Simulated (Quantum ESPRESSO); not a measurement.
# Band extrema and thermoelectric coefficients of NaYS2, part 2 of 4

Aim: where do the bands of NaYS2 have their extrema, how heavy are electrons and holes, and what Seebeck coefficient follows?

Quantum ESPRESSO 7.5; DFT LDA, scalar-relativistic, plane waves, PseudoDojo norm-conserving pseudopotentials.

So far, gap on the ground-state mesh (eV): step 2 (a first look on a coarse mesh) 2.10.

## 3. Ground state

The self-consistent density of the unstrained cell, on which its band runs build.

File scf.in:

```
 &control
    calculation='scf',
    prefix='x',
    outdir='./tmp',
    pseudo_dir='./pseudo',
    tprnfor=.true.,
    tstress=.true.,
 /
 &system
    ibrav=0,
    nat=4,
    ntyp=3,
    ecutwfc=88.0,
    occupations='fixed',
    nbnd=18,
 /
 &electrons
    conv_thr=1.0d-12,
    mixing_beta=0.7,
    electron_maxstep=100,
 /
ATOMIC_SPECIES
 Na     22.9898  Na.upf
 Y      88.9058  Y.upf
 S      32.0600  S.upf
CELL_PARAMETERS angstrom
     1.980199998    1.143269002    6.622333000
    -1.980199998    1.143269002    6.622333000
     0.000000000   -2.286538004    6.622333000
ATOMIC_POSITIONS crystal
 Na     0.000000000   0.000000000   0.000000000
 Y      0.500000000   0.500000000   0.500000000
 S      0.242600000   0.242600000   0.242600000
 S      0.757400000   0.757400000   0.757400000
K_POINTS automatic
 9 9 9 0 0 0
```

The run is started by

```sh
> OMP_NUM_THREADS=1 mpirun -n 4 pw.x -nk 4 -in scf.in > scf.out
```

What it wrote:

```text
[banner, memory and clock lines left out]
Program PWSCF v.7.5

     Message from routine setup:
     using ibrav=0 with symmetry is DISCOURAGED, use correct ibrav instead

     G-vector sticks info

     bravais-lattice index     =            0
     lattice parameter (alat)  =      13.2394  a.u.
     unit-cell volume          =     607.0387 (a.u.)^3
     number of atoms/cell      =            4
     number of atomic types    =            3
     number of electrons       =        32.00
     number of Kohn-Sham states=           18
     kinetic-energy cutoff     =      88.0000  Ry
     charge density cutoff     =     352.0000  Ry
     scf convergence threshold =      1.0E-12
     mixing beta               =       0.7000
     number of iterations used =            8  plain     mixing
     Exchange-correlation= SLA  PW   NOGX NOGC
                           (   1   4   0   0   0   0   0)

     celldm(1)=  13.239356  celldm(2)=   0.000000  celldm(3)=   0.000000
     celldm(4)=   0.000000  celldm(5)=   0.000000  celldm(6)=   0.000000

     crystal axes: (cart. coord. in units of alat)
               a(1) = (   0.282645   0.163185   0.945242 )
               a(2) = (  -0.282645   0.163185   0.945242 )
               a(3) = (   0.000000  -0.326370   0.945242 )

     reciprocal axes: (cart. coord. in units 2 pi/alat)
               b(1) = (  1.769004  1.021335  0.352643 )
               b(2) = ( -1.769004  1.021335  0.352643 )
               b(3) = (  0.000000 -2.042670  0.352643 )

     PseudoPot. # 1 for Na read from file:
     ./pseudo/Na.upf
     Pseudo is Norm-conserving, Zval =  9.0
     Using radial grid of 1968 points,  4 beta functions with:
                l(1) =   0
                l(2) =   0
                l(3) =   1
                l(4) =   1

     PseudoPot. # 2 for Y  read from file:
     ./pseudo/Y.upf
     Pseudo is Norm-conserving + core correction, Zval = 11.0
     Using radial grid of 1724 points,  6 beta functions with:
                l(1) =   0
                l(2) =   0
                l(3) =   1
                l(4) =   1
                l(5) =   2
                l(6) =   2

     PseudoPot. # 3 for S  read from file:
     ./pseudo/S.upf
     Pseudo is Norm-conserving + core correction, Zval =  6.0
     Using radial grid of 1132 points,  6 beta functions with:
                l(1) =   0
                l(2) =   0
                l(3) =   1
                l(4) =   1
                l(5) =   2
                l(6) =   2

     atomic species   valence    mass     pseudopotential
     Na                9.00    22.98980     Na( 1.00)
     Y                11.00    88.90580     Y ( 1.00)
     S                 6.00    32.06000     S ( 1.00)

     12 Sym. Ops., with inversion, found

   Cartesian axes

     site n.     atom                  positions (alat units)
         1        Na     tau(   1) = (   0.0000000   0.0000000   0.0000000  )
         2        Y      tau(   2) = (   0.0000000   0.0000000   1.4178631  )
         3        S      tau(   3) = (   0.0000000  -0.0000000   0.6879472  )
         4        S      tau(   4) = (  -0.0000000  -0.0000000   2.1477790  )

     number of k points=    85
                       cart. coord. in units 2pi/alat
        k(    1) = (   0.0000000   0.0000000   0.0000000), wk =   0.0027435
        k(    2) = (   0.0000000  -0.2269634   0.0391826), wk =   0.0164609
        k(    3) = (   0.0000000  -0.4539268   0.0783652), wk =   0.0164609
        k(    4) = (   0.0000000  -0.6808901   0.1175478), wk =   0.0164609
        k(    5) = (   0.0000000  -0.9078535   0.1567304), wk =   0.0164609
        k(    6) = (  -0.1965561  -0.1134817   0.0783652), wk =   0.0164609
        k(    7) = (  -0.1965561  -0.3404451   0.1175478), wk =   0.0329218
        k(    8) = (  -0.1965561  -0.5674085   0.1567304), wk =   0.0329218
        k(    9) = (  -0.1965561  -0.7943718   0.1959130), wk =   0.0329218
        k(   10) = (  -0.1965561   1.0213352  -0.1175478), wk =   0.0329218
        k(   11) = (  -0.1965561   0.7943718  -0.0783652), wk =   0.0329218
        k(   12) = (  -0.1965561   0.5674085  -0.0391826), wk =   0.0329218
        k(   13) = (  -0.1965561   0.3404451  -0.0000000), wk =   0.0164609
        k(   14) = (  -0.3931121  -0.2269634   0.1567304), wk =   0.0164609
        k(   15) = (  -0.3931121  -0.4539268   0.1959130), wk =   0.0329218
        k(   16) = (  -0.3931121  -0.6808901   0.2350956), wk =   0.0329218
[...]
k(   78) = (   0.0000000   1.5887437   0.0783652), wk =   0.0164609
        k(   79) = (   0.0000000   1.3617803   0.1175478), wk =   0.0164609
        k(   80) = (  -0.1965561  -0.1134817   0.4310086), wk =   0.0164609
        k(   81) = (  -0.1965561   1.7022254   0.1175478), wk =   0.0329218
        k(   82) = (  -0.1965561   1.4752620   0.1567304), wk =   0.0329218
        k(   83) = (   1.3758924   0.7943718  -0.1959130), wk =   0.0164609
        k(   84) = (  -0.0000000   0.0000000   0.4701912), wk =   0.0054870
        k(   85) = (  -0.0000000   1.8157070   0.1567304), wk =   0.0164609

     Dense  grid:    67803 G-vectors     FFT dimensions: (  80,  80,  80)

     Initial potential from superposition of free atoms

     starting charge      31.9906, renormalised to      32.0000
     Starting wfcs are   23 randomized atomic wfcs

     per-process dynamical memory:   131.4 Mb

     Self-consistent Calculation

     iteration #  1     ecut=    88.00 Ry     beta= 0.70
     Davidson diagonalization with overlap
     ethr =  1.00E-02,  avg # of iterations =  2.4

     Threshold (ethr) on eigenvalues was too large:
     Diagonalizing with lowered threshold

     Davidson diagonalization with overlap
     ethr =  7.02E-04,  avg # of iterations =  2.1

     total energy              =    -217.65937871 Ry
     estimated scf accuracy    <       0.21323413 Ry

     iteration #  2     ecut=    88.00 Ry     beta= 0.70
     Davidson diagonalization with overlap
     ethr =  6.66E-04,  avg # of iterations =  3.8

     total energy              =    -217.71301082 Ry
     estimated scf accuracy    <       0.11126362 Ry

     iteration #  3     ecut=    88.00 Ry     beta= 0.70
     Davidson diagonalization with overlap
     ethr =  3.48E-04,  avg # of iterations =  3.0

     total energy              =    -217.73654942 Ry
     estimated scf accuracy    <       0.00885798 Ry

     iteration #  4     ecut=    88.00 Ry     beta= 0.70
     Davidson diagonalization with overlap
     ethr =  2.77E-05,  avg # of iterations =  4.0

     total energy              =    -217.73896650 Ry
     estimated scf accuracy    <       0.00058740 Ry

[...]
8.4760   9.6249

          k =-0.3931-0.4539 0.1959 (  8467 PWs)   bands (ev):

[...]
8.6295   9.2433

          k =-0.3931-0.6809 0.2351 (  8463 PWs)   bands (ev):

[...]
9.0039   9.1252

          k =-0.3931 1.1348-0.0784 (  8467 PWs)   bands (ev):

[...]
k =-0.3931 0.9079-0.0392 (  8468 PWs)   bands (ev):

[...]
k =-0.3931 0.6809 0.0000 (  8467 PWs)   bands (ev):

[...]
k =-0.5897-0.3404 0.2351 (  8459 PWs)   bands (ev):

[...]
k =-0.5897-0.5674 0.2743 (  8468 PWs)   bands (ev):

[...]
k =-0.5897 1.2483-0.0392 (  8476 PWs)   bands (ev):

[...]
k =-0.5897 1.0213-0.0000 (  8467 PWs)   bands (ev):

[...]
k =-0.7862-0.4539 0.3135 (  8469 PWs)   bands (ev):

[...]
k =-0.7862 1.3618 0.0000 (  8470 PWs)   bands (ev):

[...]
k =-0.0000 0.0000 0.1175 (  8455 PWs)   bands (ev):

[...]
k =-0.0000-0.2270 0.1567 (  8462 PWs)   bands (ev):

[...]
k =-0.0000-0.4539 0.1959 (  8467 PWs)   bands (ev):

[...]
k =-0.0000-0.6809 0.2351 (  8453 PWs)   bands (ev):

[...]
k =-0.0000 1.1348-0.0784 (  8469 PWs)   bands (ev):

[...]
k =-0.0000 0.9079-0.0392 (  8477 PWs)   bands (ev):

[...]
k =-0.0000 0.6809 0.0000 (  8457 PWs)   bands (ev):

[...]
k =-0.0000 0.4539 0.0392 (  8452 PWs)   bands (ev):

[...]
k =-0.1966-0.1135 0.1959 (  8469 PWs)   bands (ev):

[...]
k =-0.1966-0.3404 0.2351 (  8445 PWs)   bands (ev):

[...]
k =-0.1966-0.5674 0.2743 (  8453 PWs)   bands (ev):

[...]
k =-0.1966 1.2483-0.0392 (  8458 PWs)   bands (ev):

[...]
k =-0.1966 1.0213-0.0000 (  8462 PWs)   bands (ev):

[...]
k =-0.1966 0.7944 0.0392 (  8459 PWs)   bands (ev):

[...]
k =-0.1966 0.5674 0.0784 (  8462 PWs)   bands (ev):

[...]
k =-0.3931-0.2270 0.2743 (  8438 PWs)   bands (ev):

[...]
k =-0.3931-0.4539 0.3135 (  8453 PWs)   bands (ev):

[...]
k =-0.3931 1.3618 0.0000 (  8471 PWs)   bands (ev):

[...]
k =-0.3931 1.1348 0.0392 (  8467 PWs)   bands (ev):

[...]
k =-0.3931 0.9079 0.0784 (  8471 PWs)   bands (ev):

[...]
k =-0.3931 0.6809 0.1175 (  8469 PWs)   bands (ev):

[...]
k =-0.5897-0.3404 0.3526 (  8461 PWs)   bands (ev):

[...]
k =-0.5897 1.4753 0.0392 (  8476 PWs)   bands (ev):

[...]
k =-0.5897 1.2483 0.0784 (  8473 PWs)   bands (ev):

[...]
k =-0.5897 1.0213 0.1175 (  8472 PWs)   bands (ev):

[...]
k =-0.5897 0.7944 0.1567 (  8468 PWs)   bands (ev):

[...]
k = 0.9828 0.5674-0.2743 (  8477 PWs)   bands (ev):

[...]
k = 0.9828 0.3404-0.2351 (  8466 PWs)   bands (ev):

[...]
k = 0.9828 0.1135-0.1959 (  8471 PWs)   bands (ev):

[...]
k = 0.7862 0.4539-0.1959 (  8463 PWs)   bands (ev):

[...]
k = 0.7862 0.2270-0.1567 (  8462 PWs)   bands (ev):

[...]
k = 0.5897 0.3404-0.1175 (  8458 PWs)   bands (ev):

[...]
k =-0.0000 0.0000 0.2351 (  8473 PWs)   bands (ev):

[...]
k =-0.0000-0.2270 0.2743 (  8468 PWs)   bands (ev):

[...]
k =-0.0000-0.4539 0.3135 (  8448 PWs)   bands (ev):

[...]
k =-0.1966-0.1135 0.3135 (  8471 PWs)   bands (ev):

[...]
k =-0.1966-0.3404 0.3526 (  8450 PWs)   bands (ev):

[...]
k =-0.1966 1.0213 0.1175 (  8463 PWs)   bands (ev):

[...]
k =-0.3931-0.2270 0.3918 (  8445 PWs)   bands (ev):

[...]
k =-0.3931 1.5887 0.0784 (  8448 PWs)   bands (ev):

[...]
k =-0.3931 1.3618 0.1175 (  8453 PWs)   bands (ev):

[...]
k =-0.3931 1.1348 0.1567 (  8473 PWs)   bands (ev):

[...]
k = 1.1793 0.6809-0.2351 (  8466 PWs)   bands (ev):

[...]
k = 1.1793 0.4539-0.1959 (  8481 PWs)   bands (ev):

[...]
k = 0.9828 0.5674-0.1567 (  8475 PWs)   bands (ev):

[...]
k = 0.0000-0.0000 0.3526 (  8492 PWs)   bands (ev):

[...]
k = 0.0000-0.2270 0.3918 (  8465 PWs)   bands (ev):

[...]
k = 0.0000 1.5887 0.0784 (  8445 PWs)   bands (ev):

[...]
8.2482   9.6846

          k = 0.0000 1.3618 0.1175 (  8463 PWs)   bands (ev):

[...]
7.8625   9.9932

          k =-0.1966-0.1135 0.4310 (  8450 PWs)   bands (ev):

[...]
8.7173   9.1183

          k =-0.1966 1.7022 0.1175 (  8452 PWs)   bands (ev):

[...]
8.7398   8.9333

          k =-0.1966 1.4753 0.1567 (  8457 PWs)   bands (ev):

   -44.3103 -35.7498 -16.8282 -16.8228 -16.8197 -15.8792 -15.8504 -15.7685
    -5.4000  -5.2440   2.7659   3.0883   3.9298   4.1550   4.5475   5.0022
     8.3307   9.2187

          k = 1.3759 0.7944-0.1959 (  8449 PWs)   bands (ev):

   -44.3104 -35.7530 -16.8246 -16.8236 -16.8181 -15.8665 -15.8304 -15.7482
    -5.5549  -5.2614   2.9013   3.1926   4.0455   4.1684   4.9034   4.9469
     8.2636   9.6593

          k =-0.0000 0.0000 0.4702 (  8486 PWs)   bands (ev):

   -44.3107 -35.7590 -16.8255 -16.8162 -16.8162 -15.8919 -15.7271 -15.7271
    -5.8649  -5.2517   2.9387   3.9254   3.9254   3.9738   5.3906   5.3906
     8.8924   8.8927

          k =-0.0000 1.8157 0.1567 (  8457 PWs)   bands (ev):

   -44.3106 -35.7573 -16.8249 -16.8186 -16.8168 -15.8845 -15.7570 -15.7331
    -5.7731  -5.2606   3.0657   3.3288   3.9669   4.5415   4.9174   5.2363
     8.6986   9.1367

     highest occupied, lowest unoccupied level (ev):     5.4975    7.6319

!    total energy              =    -217.73905770 Ry
     estimated scf accuracy    <          5.1E-13 Ry

     The total energy is the sum of the following terms:
     one-electron contribution =     -89.61358478 Ry
     hartree contribution      =      54.61901335 Ry
     xc contribution           =     -42.00968181 Ry
     ewald contribution        =    -140.73480446 Ry

     convergence has been achieved in  13 iterations

     Forces acting on atoms (cartesian axes, Ry/au):

     atom    1 type  1   force =     0.00000000    0.00000000    0.00000000
     atom    2 type  2   force =    -0.00000000    0.00000000    0.00000000
     atom    3 type  3   force =     0.00000000   -0.00000000   -0.00688399
     atom    4 type  3   force =     0.00000000    0.00000000    0.00688399

     Total force =     0.009735     Total SCF correction =     0.000000

     Computing stress (Cartesian axis) and pressure

          total   stress  (Ry/bohr**3)                   (kbar)     P=      -31.36
  -0.00021729   0.00000000   0.00000000          -31.97        0.00        0.00
  -0.00000000  -0.00021729   0.00000000           -0.00      -31.97        0.00
  -0.00000000  -0.00000000  -0.00020503           -0.00       -0.00      -30.16

     XML data file, charge density, pseudopotentials, collected wavefunctions
```

Run time: 2.7 min. Hardware: 4 MPI ranks of Arm Neoverse V2, shared host; peak memory 0.18 GiB.

This step gave:

- free energy: -2962.4908 eV
- energy per atom: -740.6227 eV
- pressure: -3.137 GPa
- gap on the ground-state mesh: 2.134 eV

Force by atom:

```csv
atom,x (eV/Å),y (eV/Å),z (eV/Å),size
Na1,0.000,0.000,0.000,0.000
Y2,0.000,0.000,0.000,0.000
S3,0.000,0.000,-0.177,0.177
S4,0.000,0.000,0.177,0.177
```

At this level the gap is 2.13 eV on the k-mesh of the self-consistent run, which can miss the band edges.

(Part 2 of 4 ends here.)

[Launcher and loader lines and one remark on files are left out of these logs.]

[Logs are printed without paths, hosts, clocks, repeated set-up lines and the standing remarks that a program may print on its own settings, such as how far it seeks lower states.]

[Hosts, paths, dates, database ids (printed as entryN), source tags and the programs' standing remarks are cut or masked in the printed files.]
